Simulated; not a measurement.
# YF3 (Pnma): the gap up the ladder of methods

What gap does each level of theory give for YF3 (Pnma), and in what time?

Method: density functionals, hybrids and G0W0, plane waves, PAW.

**1. Set-up**

It takes space group Pnma (No. 62, orthorhombic). The conventional cell has a = 6.354 Å, b = 6.854 Å, c = 4.395 Å, α = 90.00°, β = 90.00°, γ = 90.00°. Y has 9 F at 2.28 to 2.54 Å nearest. Nearest to F lie 3 Y at 2.28 to 2.54 Å. Nearest to F lie 3 Y at 2.28 to 2.31 Å. Farther neighbours and most contacts between anions are not listed.

The cell and positions come from the Crystallography Open Database and are kept as given unless a step says otherwise. The default PAW set here is soft_2. Its files were made with PBE.

**2. LDA on the 4×4×6 mesh**

This step: DFT, LDA, plane waves, PAW.

input.yaml

```yaml
crystal:
  lattice:
    - [6.3537, 0.0, 0.0]
    - [0.0, 6.8545, 0.0]
    - [0.0, 0.0, 4.3953]
  atoms:
    - { symbol: "Y", position: [0.3673, 0.25, 0.0591] }
    - { symbol: "Y", position: [0.1327, 0.75, 0.5591] }
    - { symbol: "Y", position: [0.8673, 0.25, 0.4409] }
    - { symbol: "Y", position: [0.6327, 0.75, 0.9409] }
    - { symbol: F, position: [0.5227, 0.25, 0.591] }
    - { symbol: F, position: [0.9773, 0.75, 0.091] }
    - { symbol: F, position: [0.0227, 0.25, 0.909] }
    - { symbol: F, position: [0.4773, 0.75, 0.409] }
    - { symbol: F, position: [0.1652, 0.0643, 0.3755] }
    - { symbol: F, position: [0.3348, 0.9357, 0.8755] }
    - { symbol: F, position: [0.6652, 0.4357, 0.1245] }
    - { symbol: F, position: [0.8348, 0.5643, 0.6245] }
    - { symbol: F, position: [0.8348, 0.9357, 0.6245] }
    - { symbol: F, position: [0.6652, 0.0643, 0.1245] }
    - { symbol: F, position: [0.3348, 0.5643, 0.8755] }
    - { symbol: F, position: [0.1652, 0.4357, 0.3755] }
kpoints:
  mp_grid: { grid: [4, 4, 6] }
  band_path:
    path:
      - [0.0, 0.0, 0.0]
      - [0.5, 0.0, 0.0]
      - [0.5, 0.5, 0.0]
      - [0.0, 0.5, 0.0]
      - [0.0, 0.0, 0.5]
      - [0.5, 0.0, 0.5]
      - [0.5, 0.5, 0.5]
      - [0.0, 0.5, 0.5]
    npoints: 1
hamiltonian:
  xc: lda
scf:
  occupations: { method: fixed }
  n_extra_bands: 9
output:
  forces: true
  stress: true
  eigenvalues: true
```

Command:

```bash
$ dft run input.yaml --threads 3 --pin off --max-ram 64512MiB --backend cuda --events-out ev --progress --plain --runs-dir out --devices 1 --max-vram 24GiB  # rebuilt from the run's record
```

Numbers of over 12 decimals in the logs are rounded to 6 here.

What it wrote:

```text
scf.n_extra_bands = 9 over 64 filled bands (N_el = 128.0): the run solves 73 bands
GPUs: using 1 of 1 available (devices: 1).
Engine: dft, x86_64-unknown-linux-gnu
Pseudopotentials: kind: paw
Pseudopotential: Y, paw, valence charge 11, recommended cutoff 420 eV (normal), Y.paw
Pseudopotential: F, paw, valence charge 7, recommended cutoff 420 eV (normal), F.paw
Functional definition: SPW92
  exchange = slater_x
  correlation = pw_c
device memory: the entry about to start is reckoned to put 4.9 GiB on a device that reports 66.8 GiB free (of which the cap on the GPU budget leaves the run 24.0 GiB)
GPU FFT provider: cuFFT
GPU libraries: cuBLAS 13.8.2, cuFFT 12.4.0, cuSOLVER 12.3.4
Crystal: 16 atoms, lattice volume = 191.422 Å³
Basis set: ecut = 420 eV, 3753 PW (Γ)
Bands: 73, of which v1, the nominal top of the filled ones, is band 64 counted from 1 (63 counted from 0)
Symmetry: 8 space group operations
Space group: Pnma (ITA 62), of the structure as read, at distance tolerance 5.8e-5 Å
k-points: 36 of 96
Non-local potential: Y, projectors of the file, l = 0: 3, l = 1: 2, l = 2: 2, l = 3: 1
Non-local potential: F, projectors of the file, l = 0: 2, l = 1: 2, l = 2: 1
PAW form: soft (Blöchl's): semilocal exchange-correlation on the pseudo side does not see the compensation charge
PAW frozen core: Y, regenerated for the run's functional, and the local potential with it (the file was generated under x = pbe(κ = 0.804, μ = 0.219515), c = pbe(β = 0.066725))
PAW frozen core: F, regenerated for the run's functional, and the local potential with it (the file was generated under x = pbe(κ = 0.804, μ = 0.219515), c = pbe(β = 0.066725))
PAW one-centre angular grid: Y, 590 points (default); XC on 64 Gauss nodes
PAW one-centre angular grid: F, 110 points (default); XC on 64 Gauss nodes
Initial density: superposition of atomic densities (neutral atoms: chi_scale 0, normalization atom), corrected by the library's trained network
Initial wavefunctions: pseudopotential atomic-orbital guess
GPU buffer pool allocated for 64800 grid points (all kernels)
GPU transforms: local potential and band sums: pruned to the plane-wave sphere, on 45×45×30
Functional: x = slater, c = lda
SCF iter   1: F=—  HF=-24541.565034 eV  |F-HF|=—  |Δ(HF+E_count)|=         —  Δρ=2.28e-2  dr2=6.98e-1  ethr=1.77e-3  ⟨swp⟩=4.0  Hψ=8319  notcnv=0  defer=230
preconditioner: auto → Resta (q_TF=auto, 2.551 Å⁻¹)  ε∞=4.1  [insulator: Δε(μ)=7.379 eV  Ē_g=16.831 eV  n_scr=54 (ndim 8)  ℏωp=29.4 eV  f_vac=0.033  ε∞_Penn≈4.1]
SCF iter   2: F=—  HF=-24541.375405 eV  |F-HF|=—  |Δ(HF+E_count)|=   1.90e-1  Δρ=5.54e-3  dr2=1.52e-2  ethr=5.45e-4  ⟨swp⟩=2.0  Hψ=4494  notcnv=0  defer=226
SCF iter   3: F=—  HF=-24541.372257 eV  |F-HF|=—  |Δ(HF+E_count)|=   3.15e-3  Δρ=2.45e-3  dr2=5.00e-3  ethr=1.19e-5  ⟨swp⟩=2.0  Hψ=3930  notcnv=0  defer=247
SCF iter   4: F=—  HF=-24541.371412 eV  |F-HF|=—  |Δ(HF+E_count)|=   8.45e-4  Δρ=5.74e-4  dr2=3.46e-4  ethr=3.91e-6  ⟨swp⟩=1.0  Hψ=2553  notcnv=0  defer=236
SCF iter   5: F=—  HF=-24541.371070 eV  |F-HF|=—  |Δ(HF+E_count)|=   3.41e-4  Δρ=1.28e-4  dr2=2.52e-5  ethr=2.70e-7  ⟨swp⟩=2.0  Hψ=3847  notcnv=0  defer=150
SCF iter   6: F=—  HF=-24541.371356 eV  |F-HF|=—  |Δ(HF+E_count)|=   2.86e-4  Δρ=2.21e-5  dr2=1.17e-6  ethr=1.97e-8  ⟨swp⟩=2.3  Hψ=3961  notcnv=0  defer=84
SCF iter   7: F=-24541.371357 eV  HF=-24541.371357 eV  |F-HF|=4.43e-9  |Δ(HF+E_count)|=   3.29e-7  Δρ=4.82e-6  dr2=4.72e-8  ethr=7.81e-11  ⟨swp⟩=12.2  Hψ=11760  notcnv=0
SCF 1 converged in 7 iterations: F = -24541.371357 eV  dr2 = 4.72e-8
[...]
device memory: the entry about to start is reckoned to put 3.5 GiB on a device that reports 70.6 GiB free (of which the cap on the GPU budget leaves the run 24.0 GiB)
NSCF: frozen V_eff on 8 k-points
SCF converged after 7 iterations
Free energy (F): -24541.371357 eV
Harris-Foulkes:  -24541.371357 eV  (|F-HF|=4.43e-9)
Internal energy: -24541.371357 eV  (E = F + TS)
E sigma→0 (E₀):  -24541.371357 eV
Fermi energy:    5.123657 eV
--- Per-component energies (eV) ---
  E_band       = -685.348838
  E_kinetic    = 3683.622405
  E_local      = -8226.334413  (includes V_loc(G=0)·N_el)
  E_nonlocal   = 1121.414786
  E_hartree    = 2889.763994
  E_xc         = -1628.365363
  E_vxc        = -2013.078482  (∫ρ·V_xc dr)
  E_paw        = -13147.644783  (= ΣΔE_a)
  E_vpaw       = -1030.531961  (= ΣTr[D̂ρ^β])
  E_aug_tail   = 0.024561  (compensation charges beyond the density's cutoff)
  E_ewald      = -9236.529907
  E_core_change = 2.677364  (= ΣΔE_core)
  E_smearing   = -0.000000  (= −TS)
  E_closure    = -0.000000  (closes the sum)
  Σ components = -24541.371357   (vs F -24541.371357, Δ=0.00e0)
--- Forces (eV/Å), atoms counted from 1 ---
  atom   1  Y      0.06740311     0.00000000    -0.00211840
  atom   2  Y     -0.06740311     0.00000000    -0.00211840
  atom   3  Y      0.06740311     0.00000000     0.00211840
  atom   4  Y     -0.06740311     0.00000000     0.00211840
  atom   5  F      0.04296711     0.00000000     0.02377823
  atom   6  F     -0.04296711     0.00000000     0.02377823
  atom   7  F      0.04296711     0.00000000    -0.02377823
  atom   8  F     -0.04296711    -0.00000000    -0.02377823
  atom   9  F     -0.10622096    -0.04510915     0.02783561
  atom  10  F      0.10622096     0.04510915     0.02783561
  atom  11  F     -0.10622096     0.04510915    -0.02783561
  atom  12  F      0.10622096    -0.04510915    -0.02783561
  atom  13  F      0.10622096     0.04510915    -0.02783561
  atom  14  F     -0.10622096    -0.04510915    -0.02783561
  atom  15  F      0.10622096    -0.04510915     0.02783561
  atom  16  F     -0.10622096     0.04510915     0.02783561
  max |Σ_I F_I| component: 1.39e-17 eV/Å
--- Stress (GPa, compression-positive) ---
       -7.380768       0.000000       0.000000
        0.000000      -6.482186       0.000000
        0.000000       0.000000      -6.359075
  P = ⅓ Tr σ = -6.7407 GPa (-67.407 kbar)
--- Band table (eV; the first three rows and the last of 36) ---
  k-point 0: bands = [... 60 lower, 4.9651, 5.0176, 5.0297, 5.0620, 12.8035, 13.2419, 13.3040, 13.4045, ... 5 higher]
  k-point 1: bands = [... 60 lower, 4.8420, 4.9096, 5.0451, 5.0650, 12.9760, 13.2630, 13.3545, 13.3733, ... 5 higher]
  k-point 2: bands = [... 60 lower, 4.7788, 4.7940, 5.0911, 5.0932, 12.9560, 13.0572, 13.3272, 13.3539, ... 5 higher]
  k-point 35: bands = [... 60 lower, 4.9039, 4.9039, 4.9039, 4.9039, 13.2325, 13.2325, 13.2325, 13.2325, ... 5 higher]
```

Elapsed: 5.1 s, on 1 × NVIDIA H100 80GB HBM3 (shared by 3 runs) with 3 threads of AMD EPYC 7R13 (Zen 3), shared host; peak memory 0.97 GiB.

Numbers from this step:

```
pressure             : -6.741 GPa
gap                  : 7.680 eV
valence top at       : Z
conduction bottom at : Γ
least direct gap     : 7.741 eV
```

Over mesh and listed points the gap is 7.680 eV, from k = (0.000, 0.000, 0.500) to k = Γ. The least direct gap found is 7.741 eV, at k = Γ. The pressure in this cell is -7 GPa; the cell is kept.

**3. PBE on the 4×4×6 mesh**

Levels along a band path and on the mesh show where this functional puts the band edges.

This step: DFT, PBE, plane waves, PAW.

Edit input.yaml of step 2 so:

```diff
@@ -26,15 +26,11 @@
     path:
-      - [0.0, 0.0, 0.0]
-      - [0.5, 0.0, 0.0]
-      - [0.5, 0.5, 0.0]
-      - [0.0, 0.5, 0.0]
-      - [0.0, 0.0, 0.5]
-      - [0.5, 0.0, 0.5]
-      - [0.5, 0.5, 0.5]
-      - [0.0, 0.5, 0.5]
-    npoints: 1
+      - [[0.0, 0.0, 0.0], [0.5, 0.0, 0.0], [0.5, 0.5, 0.0], [0.0, 0.5, 0.0], [0.0, 0.0, 0.0], [0.0, 0.0, 0.5], [0.5, 0.0, 0.5], [0.5, 0.5, 0.5], [0.0, 0.5, 0.5], [0.0, 0.0, 0.5]]
+      - [[0.5, 0.0, 0.0], [0.5, 0.0, 0.5]]
+      - [[0.0, 0.5, 0.0], [0.0, 0.5, 0.5]]
+      - [[0.5, 0.5, 0.0], [0.5, 0.5, 0.5]]
+    npoints: 10
 hamiltonian:
-  xc: lda
+  xc: pbe
 scf:
-  occupations: { method: fixed }
+  occupations: { method: fermi_dirac, width: 0.02 }
   n_extra_bands: 9
@@ -44 +40,5 @@
   eigenvalues: true
+  write_density: true
+  write_potential: true
+  elf: true
+  volumetric_format: npy
```

What it wrote:

```text
[...]
GPUs: using 1 of 1 available (devices: 1).
[...]
GPU FFT provider: cuFFT
GPU libraries: cuBLAS 13.8.2, cuFFT 12.4.0, cuSOLVER 12.3.4
Crystal: 16 atoms, lattice volume = 191.422 Å³
Basis set: ecut = 420 eV, 3753 PW (Γ), exchange–correlation on 90×96×60 points (8 copies of the dense FFT grid, shifted against one another)
Bands: 73, of which v1, the nominal top of the filled ones, is band 64 counted from 1 (63 counted from 0)
Symmetry: 8 space group operations
[...]
k-points: 36 of 96
[...]
GPU buffer pool allocated for 64800 grid points (all kernels)
[...]
SCF iter   1: F=—  HF=-25127.442823 eV  |F-HF|=—  |Δ(HF+E_count)|=         —  Δρ=1.39e-3  dr2=9.59e-4  ethr=1.77e-3  ⟨swp⟩=5.0  Hψ=9412  notcnv=0
[...]
atom   8  F      0.02036481    -0.00000000    -0.03477390
[...]
atom  13  F      0.02213696     0.10942153    -0.05731685
  atom  14  F     -0.02213696    -0.10942153    -0.05731685
  atom  15  F      0.02213696    -0.10942153     0.05731685
  atom  16  F     -0.02213696     0.10942153     0.05731685
  max |Σ_I F_I| component: 2.78e-17 eV/Å
--- Stress (GPa, compression-positive) ---
        4.019702       0.000000       0.000000
        0.000000       4.661659       0.000000
        0.000000       0.000000       4.331866
  P = ⅓ Tr σ = 4.3377 GPa (43.377 kbar)
--- Band table (eV; the first three rows and the last of 36) ---
  k-point 0: bands = [... 60 lower, 5.3842, 5.4351, 5.4454, 5.4814, 13.4819, 13.7727, 13.8201, 13.9274, ... 5 higher]
  k-point 1: bands = [... 60 lower, 5.2693, 5.3301, 5.4622, 5.4803, 13.5858, 13.7936, 13.8987, 13.9156, ... 5 higher]
  k-point 2: bands = [... 60 lower, 5.2021, 5.2172, 5.5071, 5.5091, 13.5030, 13.6042, 13.8564, 13.8893, ... 5 higher]
  k-point 35: bands = [... 60 lower, 5.3248, 5.3248, 5.3248, 5.3248, 13.7584, 13.7584, 13.7584, 13.7584, ... 5 higher]
[key lines of the parts left out:]
SCF converged after 6 iterations
Free energy (F): -25127.449212 eV
Fermi energy:    9.496053 eV
```

The job ended after 6.4 s (1 × NVIDIA H100 80GB HBM3 (shared by 3 runs) with 3 threads; peak memory 1.1 GiB; 11 s of CPU time).

This step gave:

- pressure: 4.338 GPa
- filled bands: 64
- gap: 7.892 eV
- valence top at: Z
- conduction bottom at: Z
- least direct gap: 7.892 eV

Over mesh and path the gap is 7.892 eV, direct, at k = (0.000, 0.000, 0.500). The pressure in this cell is 4 GPa; the cell is kept. PBE against LDA: 7.892 − 7.680 = +0.212 eV. Mesh, set of files and cutoff are the same, but the conduction bottom lies at another k point, so this need not be the shift of one pair of states.

**4. PBE+SOC on the 4×4×6 mesh**

This run has two-component orbitals with spin-orbit coupling.

This step: DFT, PBE with spin-orbit coupling, plane waves, PAW.

input.yaml, the sections that differ from step 3:

```yaml
kpoints:
  mp_grid: { grid: [4, 4, 6] }
  band_path:
    path:
      - [0.0, 0.0, 0.0]
      - [0.5, 0.0, 0.0]
      - [0.5, 0.5, 0.0]
      - [0.0, 0.5, 0.0]
      - [0.0, 0.0, 0.5]
      - [0.5, 0.0, 0.5]
      - [0.5, 0.5, 0.5]
      - [0.0, 0.5, 0.5]
    npoints: 1
scf:
  occupations: { method: fixed }
  n_extra_bands: 18
magnetization:
  noncollinear: true
  spin_orbit: true
# crystal, hamiltonian, output: as in step 3
```

What it wrote:

```text
[...]
GPUs: using 1 of 1 available (devices: 1).
[...]
non-collinear run that drives no moment, with spin-orbit: no starting moment large enough to seed its density (crystal.atoms[].spin), no starting occupations that ask for one, no magnetisation constraint and no magnetic field, so the semilocal B_xc is pinned to zero
[...]
k-point 1: bands = [... 124 lower, 5.4637, 5.4637, 5.4819, 5.4819, 13.5863, 13.5863, 13.7857, 13.7857, ... 14 higher]
  k-point 2: bands = [... 124 lower, 5.5056, 5.5056, 5.5122, 5.5122, 13.5028, 13.5028, 13.6053, 13.6053, ... 14 higher]
  k-point 35: bands = [... 124 lower, 5.3288, 5.3288, 5.3288, 5.3288, 13.7490, 13.7490, 13.7490, 13.7490, ... 14 higher]
[key lines of the parts left out:]
SCF converged after 9 iterations
Magnetization: |M| = 0.0000 μB,  M = (+0.0000, +0.0000, +0.0000) μB
Free energy (F): -25130.380807 eV
Fermi energy:    5.539176 eV
P = ⅓ Tr σ = 4.3373 GPa (43.373 kbar)
```

Run time: 9.7 s. Hardware: 1 × NVIDIA H100 80GB HBM3 (shared by 3 runs) with 3 threads; peak memory 1.8 GiB; 18 s of CPU time.

Numbers from this step:

```
pressure             : 4.337 GPa
gap                  : 7.892 eV
valence top at       : Z
conduction bottom at : Z
least direct gap     : 7.892 eV
```

Over mesh and listed points the gap is 7.892 eV, direct, at k = (0.000, 0.000, 0.500). The pressure in this cell is 4 GPa; the cell is kept. PBE+SOC against PBE: 7.892 − 7.892 = +0.000 eV, with the same mesh, set of files (read in its fully relativistic form for the spin-orbit run) and cutoff, and both edges at the same k points. The spin-orbit run sees mesh and listed points alone, so its gap is an upper bound: the coupling can move an edge off these points, and the change over the zone, its sign included where it is small, is not known.

**5. r2SCAN on the 4×4×6 mesh**

r2SCAN is a meta-GGA: it depends on the kinetic-energy density as well as on the density and its gradient.

This step: DFT, r2SCAN, plane waves, PAW.

Edit input.yaml of step 4 so:

```diff
@@ -36,9 +36,6 @@
 hamiltonian:
-  xc: pbe
+  xc: r2scan
 scf:
   occupations: { method: fixed }
-  n_extra_bands: 18
-magnetization:
-  noncollinear: true
-  spin_orbit: true
+  n_extra_bands: 9
 output:
```

What it wrote:

```text
[...]
GPUs: using 1 of 1 available (devices: 1).
[...]
GPU FFT provider: cuFFT
GPU libraries: cuBLAS 13.8.2, cuFFT 12.4.0, cuSOLVER 12.3.4
Crystal: 16 atoms, lattice volume = 191.422 Å³
Basis set: ecut = 500 eV, 4843 PW (Γ), exchange–correlation on 192×200×144 points (64 copies of the dense FFT grid, shifted against one another)
[...]
k-point 0: bands = [... 60 lower, 4.7902, 4.8503, 4.8532, 4.9028, 13.6829, 13.9542, 14.0432, 14.1130, ... 5 higher]
  k-point 1: bands = [... 60 lower, 4.6915, 4.7418, 4.8714, 4.8890, 13.7646, 13.9748, 14.0780, 14.1051, ... 5 higher]
  k-point 2: bands = [... 60 lower, 4.6074, 4.6292, 4.9148, 4.9156, 13.6750, 13.7819, 14.0369, 14.0841, ... 5 higher]
  k-point 35: bands = [... 60 lower, 4.7307, 4.7307, 4.7307, 4.7307, 13.9429, 13.9429, 13.9429, 13.9429, ... 5 higher]
[key lines of the parts left out:]
SCF converged after 7 iterations
Free energy (F): -25193.025024 eV
Fermi energy:    4.944682 eV
P = ⅓ Tr σ = 0.4271 GPa (4.271 kbar)
```

Wall time 6 s (1 × NVIDIA H100 80GB HBM3 (shared by 3 runs) with 3 threads); peak memory 1.4 GiB.

Numbers from this step:

```yaml
pressure: 0.4271 GPa
gap: 8.664 eV
valence_top_at: Z
conduction_bottom_at: Z
least_direct_gap: 8.664 eV
```

Over mesh and listed points the gap is 8.664 eV, direct, at k = (0.000, 0.000, 0.500). r2SCAN against PBE: 8.664 − 7.892 = +0.772 eV. The runs also differ in plane-wave cutoff (420 eV and 500 eV), so how much of this comes from the functional alone is not known.

**6. HSE06 on the 2×2×4 mesh**

HSE06 mixes in a quarter of exact exchange at short range.

This step: DFT, HSE06, plane waves, PAW.

Edit input.yaml of step 5 so:

```diff
@@ -23,3 +23,3 @@
 kpoints:
-  mp_grid: { grid: [4, 4, 6] }
+  mp_grid: { grid: [2, 2, 4] }
   band_path:
@@ -36,3 +36,3 @@
 hamiltonian:
-  xc: r2scan
+  xc: hse06
 scf:
@@ -44,5 +44 @@
   eigenvalues: true
-  write_density: true
-  write_potential: true
-  elf: true
-  volumetric_format: npy
```

What it wrote:

```text
[...]
--- Band table (eV; the first three rows and the last of 12) ---
  k-point 0: bands = [... 60 lower, 3.6972, 3.7559, 3.7928, 3.8527, 14.0959, 14.4643, 14.5057, 14.6219, ... 5 higher]
  k-point 1: bands = [... 60 lower, 3.4794, 3.6192, 3.8073, 3.8123, 14.2430, 14.4590, 14.5106, 14.6076, ... 5 higher]
  k-point 2: bands = [... 60 lower, 3.4685, 3.4685, 3.8521, 3.8521, 14.1109, 14.1109, 14.5631, 14.5631, ... 5 higher]
  k-point 11: bands = [... 60 lower, 3.6335, 3.6335, 3.6335, 3.6335, 14.4543, 14.4543, 14.4543, 14.4543, ... 5 higher]
[key lines of the parts left out:]
Free energy (F): -25136.572745 eV
Fermi energy:    3.852696 eV
P = ⅓ Tr σ = 0.9440 GPa (9.440 kbar)
```

Elapsed: 43 s, on 1 × NVIDIA H100 80GB HBM3 (shared by 3 runs) with 3 threads; peak memory 2.1 GiB; 72 s of CPU time.

This step gave:

```
gap                     : 10.24 eV
valence top at          : Γ
conduction bottom at    : Γ
least direct gap        : 10.24 eV
exact-exchange fraction : 0.25
```

Over mesh and listed points the gap is 10.243 eV, direct, at k = Γ. HSE06 against LDA: 10.243 − 7.680 = +2.563 eV. The runs also differ in mesh (4×4×6 and 2×2×4), and the valence top lies at another k point, so how much of this comes from the functional alone is not known. The program's warnings for this run: stress exchange threshold loose; stress scf threshold loose.

(Part 1 of 2 ends here.)

[Paths, hosts, dates, memory and timing lines, banners, echoed tables and standing remarks are left out of the program output.]

[Logs are printed without paths, hosts, clocks, repeated set-up lines and the standing remarks that a program may print on its own settings, such as how far it seeks lower states.]

[Runs of the session that timed out or met a known fault of the program may be left out.]

[Cells called generated may have been cut or substituted from an entry of the Crystallography Open Database or the Materials Project.]

[Hosts, paths, dates, database ids (printed as entryN), source tags and the programs' standing remarks are cut or masked in the printed files.]

[Where an RPA ε∞ is given, it is that of the G0W0 mesh and is not shown converged in it. Names of k-points follow the symmetry that the program found, which can be lower than the space group named. Band edges on a path are those of the sampled points; other points can move an edge, and change direct to indirect where valleys lie close.]

[Hybrid gaps are those of their k-mesh and are not shown converged in it.]
